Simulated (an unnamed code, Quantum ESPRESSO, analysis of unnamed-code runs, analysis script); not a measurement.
Entries from a set of simulations; values are calculated unless marked as measured. Some values are withheld and marked by numbers in brackets.

## Where Al_i puts its levels in AlN (P6_3mc) (Quantum ESPRESSO)

The cell holds 73 atoms: 37 Al and 36 N. Its edges and angles: a = 9.267 Å, b = 9.267 Å, c = 9.886 Å, α = 90.0°, β = 90.0°, γ = 120.0°. It derives from AlN (space group P6_3mc). Nearest the centre at fractional (0.768, 0.717, 0.095): Al73 at 0.86 Å, N60 at 1.78 Å, N68 at 1.78 Å, N71 at 1.89 Å, Al62 at 1.99 Å, Al70 at 1.99 Å, Al65 at 2.05 Å, N36 at 2.70 Å. The cell carries charge +2.

* method: Quantum ESPRESSO plane-wave DFT, LDA, GBRV 1.5 LDA potentials; relaxation of all atoms of a defect supercell at fixed charge in a uniform background (and 2 further levels or steps)
* program: Quantum ESPRESSO 7.5 and analysis script
* settings of one run: k points one point (1/4, 1/4, 1/4), cutoff 544.228 eV, 149 bands, potential files N: n_lda_v1.2.uspp.F.UPF, Al: al_lda_v1.uspp.F.UPF, valence N: 5.0, Al: 3.0 e, potential kinds N: us, Al: us, LDA form PZ81, twin task dl-1936ee153bae8435, cell from the host's, relaxed in a run of its own
* cost: 4 runs, 13 min in all on 4 MPI ranks of Arm Neoverse V1, shared host (the runs of this entry)
* notes: The cell carries charge +2 in a uniform background. The program’s warnings: the system is metallic, specify occupations. Limits: one k-point off the zone centre stands for the whole zone; LDA makes the gap too small and tends to spread out bound carriers.
* gap of the host: [1]
* level (plus 3/plus 1): 2.85 eV above the valence top
* formation energy at charge plus 3, Fermi level at the valence top, the exchanged atoms from their elements: -0.16 eV
* formation energy at charge plus 2, Fermi level at the valence top, the exchanged atoms from their elements: 2.82 eV
* formation energy at charge plus 1, Fermi level at the valence top, the exchanged atoms from their elements: 5.53 eV
* formation energy at charge 0, Fermi level at the valence top, the exchanged atoms from their elements: 9.81 eV

Fill in the bracketed values.

[1] gap of the host (AlN): 4.39 eV. With Quantum ESPRESSO, Al_i has (+3/+1) at 2.85 eV above the valence top and, in doubt (see the remarks), (+1/0) at 4.27 eV, in a gap of 4.39 eV (charges 0 to +3 were run).

[Hosts, paths, dates, database ids (printed as entryN), source tags and the programs' standing remarks are cut or masked in the printed files.]
